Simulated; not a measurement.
## SnSeS (model structure): second-harmonic generation and kin

How strongly does SnSeS (model structure) double the frequency of light? The structure is a model built here, which may or may not match a known phase.

Main program and level: unnamed code; DFT, PBE, plane-wave PAW, default files, scalar-relativistic, independent-particle optical response without local fields.

**1. The starting structure**

The cell holds 3 atoms: 1 Sn, 1 Se and 1 S. Its edges and angles: a = 3.317 Å, b = 3.317 Å, c = 29.354 Å, α = 90.0°, β = 90.0°, γ = 120.0°. All Ti replaced by Sn in a single layer of TiSeS. Vacuum lies along c. The height across the vacuum is the one that the program set for its solve, not the one typed.

**2. Relaxation**

The structure was built or cut out here, so it is relaxed before any spectrum is computed.

This step: DFT, PBE, plane-wave PAW, default files, scalar-relativistic, relaxation.

Input file input.yaml:

```yaml
crystal:
  lattice:
    - [3.31702573, 0.0, 0.0]
    - [-1.65851287, 2.87262855, 0.0]
    - [0.0, 0.0, 18.92030911]
  atoms:
    - { symbol: Sn, position: [0.0, 0.0, 0.49346447] }
    - { symbol: Se, position: [0.66666667, 0.33333333, 0.57338539] }
    - { symbol: S, position: [0.33333333, 0.66666667, 0.42661461] }
  periodic: [true, true, false]
kpoints:
  mp_grid: { grid: [8, 8, 1] }
scf:
  occupations: { method: fermi_dirac, width: 0.05 }
hamiltonian:
  xc: pbe
  pseudopotentials: { kind: paw }
output:
  forces: true
  stress: true
relax:
  f_tol: 0.02
  max_steps: 50
  cell: {}
```

Run with:

```sh
dft run input.yaml --threads 4 --pin off --max-ram 8192MiB --backend cpu --events-out ev --progress --plain --runs-dir out
```

Numbers of over 12 decimals in the logs are rounded to 6 here.

Log:

```text
[...]
F+E_penalty+E_count = -12396.38999029 eV   max|allowed force component| = 4.918e-3 eV/Å   (the final SCF, on the basis selected at the relaxed cell)
  cell:  # Å, volume = 364.1692 Å³
    - [3.784891, 3.293926723433142e-9, 0]
    - [-1.892446, 3.277812, 0]
    - [0, 0, 29.353897]
  atoms:
    - { symbol: Sn, position: [-1.943685556166281e-19, 1.9436855561662993e-19, 0.319095] }
    - { symbol: Se, position: [0.666667, 0.333333, 0.374107] }
    - { symbol: S, position: [0.333333, 0.666667, 0.269423] }
[key lines of the parts left out:]
SCF converged after 8 iterations
Free energy (F): -12396.389990 eV
Fermi energy:    -5.745853 eV
P = ½ c Tr σ = 0.0185 N/m
```

It took 16 s on 4 threads of Arm Neoverse V2, shared host; peak memory 0.61 GiB; 58 s of CPU time.

With the open boundary the program solves in a cell lengthened to 29.4 Å along the normal; volumes below are of that cell.

The steps of the relaxation:

| step | energy less that of the first step (eV) | largest force component (eV/Å) | volume (Å³) |
| --- | --- | --- | --- |
| 1 | 0.0000 | 6.3894 | 279.70 |
| 2 | -1.8490 | 1.8447 | 290.81 |
| 3 | -2.5923 | 0.8149 | 319.73 |
| 4 | -2.8858 | 0.2144 | 349.00 |
| 5 | -2.9139 | 0.0423 | 360.40 |
| 6 | -2.9147 | 0.0049 | 363.15 |
| 7* | -2.9260 | 0.0112 | 363.15 |
| 8 | -2.9261 | 0.0049 | 364.17 |
| 9* | -2.9262 | 0.0049 | 364.17 |

Relaxation steps marked * repeat the geometry before them on a plane-wave basis chosen anew for their cell, so energy and pressure can jump there.

The run keeps the 6 symmetry operations that it works with, so distortions that break them were not tested.

| cell as run | before | after | change |
| --- | --- | --- | --- |
| a (Å) | 3.317 | 3.785 | +14.1 % |
| b (Å) | 3.317 | 3.785 | +14.1 % |

The atoms that moved most (Å, along periodic axes as changes of fractional coordinates times the final cell, across vacuum about the mean position):

| atom | dx | dy | dz | length |
| --- | --- | --- | --- | --- |
| S3 | 0.000 | 0.000 | -0.163 | 0.163 |
| Se2 | 0.000 | 0.000 | 0.133 | 0.133 |
| Sn1 | 0.000 | 0.000 | 0.030 | 0.030 |

Final coordinates:

```xyz
3
Lattice="3.7849 0.0000 0.0000 -1.8924 3.2778 0.0000 0.0000 0.0000 29.3539" Properties=species:S:1:pos:R:3
Sn    0.0000    0.0000    9.3667
Se    1.8924    1.0926   10.9815
S     0.0000    2.1852    7.9086
```

The relaxation ends with a largest force component of 0.0049 eV/Å.

**3. Ground state and bands**

First the ground state: is it a metal or has it a gap?

This step: DFT, PBE, plane-wave PAW, default files, scalar-relativistic, ground state.

Input file input.yaml:

```yaml
crystal:
  lattice:
    - [3.7848912485, 3.3e-09, 0.0]
    - [-1.8924456271, 3.2778119701, 0.0]
    - [0.0, 0.0, 29.3538970518]
  atoms:
    - { symbol: Sn, position: [0.0, 0.0, 0.3190947777] }
    - { symbol: Se, position: [0.6666666667, 0.3333333333, 0.3741074809] }
    - { symbol: S, position: [0.3333333333, 0.6666666667, 0.2694232275] }
  periodic: [true, true, false]
kpoints:
  mp_grid: { grid: [7, 7, 1] }
  band_path:
    path:
      - [0.0, 0.0, 0.0]
      - [0.5, 0.0, 0.0]
      - [0.33333333, 0.33333333, 0.0]
      - [0.0, 0.0, 0.0]
    npoints: 20
scf:
  occupations: { method: fermi_dirac, width: 0.05 }
  n_extra_bands: 7
hamiltonian:
  xc: pbe
  pseudopotentials: { kind: paw }
output:
  forces: true
  stress: true
  populations: true
  write_bands: true
  write_density: true
  write_potential: true
  elf: true
  volumetric_format: npy
```

Log:

```text
[...]
Crystal: 3 atoms, lattice volume = 364.169 Å³
Basis set: ecut = 420 eV, 7107 PW (Γ), exchange–correlation on 54×54×400 points (8 copies of the dense FFT grid, shifted against one another)
Bands: 25, of which v1, the nominal top of the filled ones, is band 18 counted from 1 (17 counted from 0)
[...]
k-points: 8 of 49 (time reversal used)
[...]
SCF 1 converged in 8 iterations: F = -12396.388000 eV  dr2 = 2.02e-8
[...]
SCF converged after 8 iterations
Free energy (F): -12396.388000 eV
[...]
Fermi energy:    -5.717618 eV
[...]
```

Elapsed: 8.4 s, on 4 threads; peak memory 0.76 GiB; 32 s of CPU time.

Numbers from this step:

```
free energy                  : -12396.3880 eV
Fermi energy                 : -5.718 eV
gap by band count            : 1.064 eV
electrons                    : 36
symmetry operations          : 6
gap on the path              : 0.9669 eV
least direct gap on the path : 1.366 eV
```

There is a gap, 0.97 eV on the path.

**4. Spectrum**

The spectrum is a sum over vertical transitions between filled and empty bands at the fixed density, so many empty bands are needed.

This step: DFT, PBE, plane-wave PAW, default files, scalar-relativistic, independent-particle optical response without local fields.

input.yaml, the sections that differ from step 3:

```yaml
kpoints:
  mp_grid: { grid: [7, 7, 1] }
scf:
  occupations: { method: fixed }
output:
  optics:
    e_range: [0, 15]
    de: 0.05
    sigma: 0.1
    nscf_kmesh: { grid: [18, 18, 1] }
    bands: { spectra_wanted_up_to: 15 }
# crystal, hamiltonian: as in step 3
```

Log:

```text
[...]
Crystal: 3 atoms, lattice volume = 364.169 Å³
Basis set: ecut = 420 eV, 7107 PW (Γ)
Bands: 22, of which v1, the nominal top of the filled ones, is band 18 counted from 1 (17 counted from 0)
Symmetry: 6 space group operations
[...]
k-points: 8 of 49 (time reversal used)
[...]
SCF iter   1: F=—  HF=-12396.392945 eV  |F-HF|=—  |Δ(HF+E_count)|=         —  Δρ=1.22e-3  dr2=4.97e-2  ethr=1.77e-3  ⟨swp⟩=8.1  Hψ=920  notcnv=0  defer=16
[...]
SCF iter  13: F=-12396.388000 eV  HF=-12396.388000 eV  |F-HF|=3.82e-11  |Δ(HF+E_count)|=  1.46e-11  Δρ=1.38e-8  dr2=4.51e-12  ethr=1.00e-12  ⟨swp⟩=2.2  Hψ=354  notcnv=0
SCF 1 converged in 13 iterations: F = -12396.388000 eV  dr2 = 4.51e-12
[...]
NSCF: frozen V_eff on 37 k-points
[...]
output.optics: what the bands over the 77 summed would add to eps1, eps2 and the energy-loss function is held between a lower and an upper bound (6 Lanczos steps). eps1, eps2 and their loss function (loss_summed_bands) are given on every row as the summed bands alone make them. Along an axis, on a row where the two bounds hold the loss function to about 1 % of the greater of itself and 0.5 % of |1/eps|, its cell (loss_completed) is given, with the completed eps1 and eps2 that it is formed of (a cell that is left empty reads nan in the table and null in the record). The two bounds hold it so along every axis on all 301 rows up to 15.000 eV. [rest of the remark cut]
SCF converged after 13 iterations
Free energy (F): -12396.388000 eV
[...]
Internal energy: -12396.388000 eV  (E = F + TS)
E sigma→0 (E₀):  -12396.388000 eV
Fermi energy:    -6.244306 eV
[...]
--- Band table (eV; the first three rows and the last of 8) ---
  k-point 0: bands = [... 14 lower, -7.1400, -7.1400, -6.2443, -6.2443, -4.5849, -2.9674, -1.4459, -1.4459]
  k-point 1: bands = [... 14 lower, -7.5271, -7.2836, -7.1653, -6.2828, -3.9890, -2.2566, -1.3840, -1.0203]
  k-point 2: bands = [... 14 lower, -8.2978, -8.1686, -7.0282, -6.4616, -4.4935, -1.9268, -0.5471, -0.4106]
  k-point 7: bands = [... 14 lower, -9.7711, -9.1087, -7.3179, -6.8893, -4.2145, -0.9688, -0.5198, 0.2877]
```

It took 86 s on 4 threads; peak memory 1.5 GiB; 5.5 min of CPU time.

This step gave:

| Quantity | Value |
| --- | --- |
| static polarisability along x | 4.534 Å |
| onset (0.5 % absorbance, or the direct gap if higher) | 1.414 eV |
| strongest absorbance peak | 4.694 eV |
| peak absorbance | 24.52 % |
| least direct gap on the mesh | 1.365 eV |
| bands summed | 77 |
| spectra valid up to | 21.48 eV |
| program's estimate of the k-sum error in Im epsilon | 0.1 % |
| electrons in the f-sum | 17.31 |

The absorbance of the free sheet, E ∥ x or y has structure finer than the step of the table below, so its rows give means over 0.5 eV, whole bins alone (the curve runs from 0 to 15 eV). Peaks (eV: height): 3.65: 20.9, 4.70: 24.5, 6.40: 17.6, 8.60: 14.2.

Table of absorbance of the free sheet, E ∥ x or y by photon energy; means over each step:

photon energy (eV), absorbance of the free sheet, E ∥ x or y (%) and a bar:
```
      1.0        0.0 
      1.5        0.8 #
      2.0        2.0 ####
      2.5        3.3 ######
      3.0        4.6 ########
      3.5       15.9 ############################
      4.0       13.6 ########################
      4.5       16.8 ##############################
      5.0       16.6 ##############################
      5.5       13.2 ########################
      6.0       15.0 ###########################
      6.5       15.6 ############################
      7.0        7.8 ##############
      7.5        5.5 ##########
      8.0        6.1 ###########
      8.5       11.5 ####################
      9.0       10.3 ##################
      9.5        7.1 #############
     10.0        6.2 ###########
     10.5        4.7 ########
     11.0        5.0 #########
     11.5        5.1 #########
     12.0        4.5 ########
     12.5        4.5 ########
     13.0        3.7 #######
     13.5        3.5 ######
     14.0        2.9 #####
     14.5        2.6 #####
```

**5. Second-order susceptibility**

The static χ(2) follows from first-order wave functions by the 2n+1 theorem, local fields included.

This step: DFT, PBE, plane-wave PAW, default files, scalar-relativistic, static second-order response by perturbation theory.

Edit input.yaml of step 4 so:

```diff
@@ -17,8 +17,3 @@
   pseudopotentials: { kind: paw }
-output:
-  optics:
-    e_range: [0, 15]
-    de: 0.05
-    sigma: 0.1
-    nscf_kmesh: { grid: [18, 18, 1] }
-    bands: { spectra_wanted_up_to: 15 }
+dielectric:
+  raman: true
```

Log:

```text
[...]
Crystal: 3 atoms, lattice volume = 364.169 Å³
Basis set: ecut = 420 eV, 7107 PW (Γ), exchange–correlation on 54×54×400 points (8 copies of the dense FFT grid, shifted against one another)
Bands: 22, of which v1, the nominal top of the filled ones, is band 18 counted from 1 (17 counted from 0)
[...]
k-points: 16 of 49 (irreducible under 2 space group operations, time reversal used)
[...]
SCF 1 converged in 10 iterations: F = -12396.388000 eV  dr2 = 1.36e-11
[...]
DFPT response loops at Γ: preconditioner auto → none (the input reference at scf.mixing.eps_inf says where Resta's filter doesn't serve); β = 0.50; Broyden in place of MSR1
[...]
Bands: 19, of which v1, the nominal top of the filled ones, is band 18 counted from 1 (17 counted from 0)
k-points: 136 of 512 (irreducible under 2 space group operations, time reversal used)
[...]
SCF 1 converged in 7 iterations: F = -12396.383770 eV  dr2 = 3.20e-11
[...]
SCF converged after 10 iterations
Free energy (F): -12396.388000 eV
[...]
Fermi energy:    -6.244373 eV
[...]
ε∞ (high-frequency dielectric tensor):
[...]
α∞ (the layer's polarisability for a field applied outside it; Å, Gaussian; ε∞ is over the cell's 29.354 Å):
[...]
solved inside a basis spanned on kpoints, on 16×16×2 k-points: ε∞ is read to err by 1.1e-2, Z* by 2.4e-2 e (field_mesh: kpoints solves on kpoints); Z* is corrected for what the basis lacks
[...]
```

Run time: 14 min. Hardware: 4 threads; peak memory 2.8 GiB; 49 min of CPU time.

Read-outs, printed or worked out from the files:

| Item | Value |
| --- | --- |
| largest chi(2) component at low energy | 44.68 nm pm/V |

Static second-order susceptibility; symmetry ties some of these components together, cell value times cell height. Chi2, by row:

| component | χ(2) (nm·pm/V) |
| --- | --- |
| xxy | -44.68 |
| yyy | 44.68 |

**6. Outcome**

```
gap on the path                                                      : 0.967 eV
least direct gap on the path                                         : 1.37 eV
static polarisability along x                                        : 4.53 Å
onset (0.5 % absorbance, or the direct gap if higher)                : 1.41 eV
strongest absorbance peak                                            : 4.69 eV
peak absorbance                                                      : 24.5 %
largest chi(2) component at low energy (second-order susceptibility) : 44.7 nm pm/V
```

**Reading.** The largest component at low energy is 44.7 nm pm/V. In the base spectrum excitons and phonon-assisted transitions are missing, and so are local fields; PBE gaps are as a rule too small, which pulls the onset down and the polarisability up. In the base run ε includes the program's bounded estimate of what the bands above those summed add. Spin-orbit coupling is left out although heavy atoms are present. In the base run the cell is 29.4 Å high, and the in-plane polarisability is (ε − 1) times that height over 4π; a run in another cell uses its own height.

[Logs are printed without paths, hosts, clocks, repeated set-up lines and the standing remarks that a program may print on its own settings, such as how far it seeks lower states.]

[Hosts, paths, dates, database ids (printed as entryN), source tags and the programs' standing remarks are cut or masked in the printed files.]
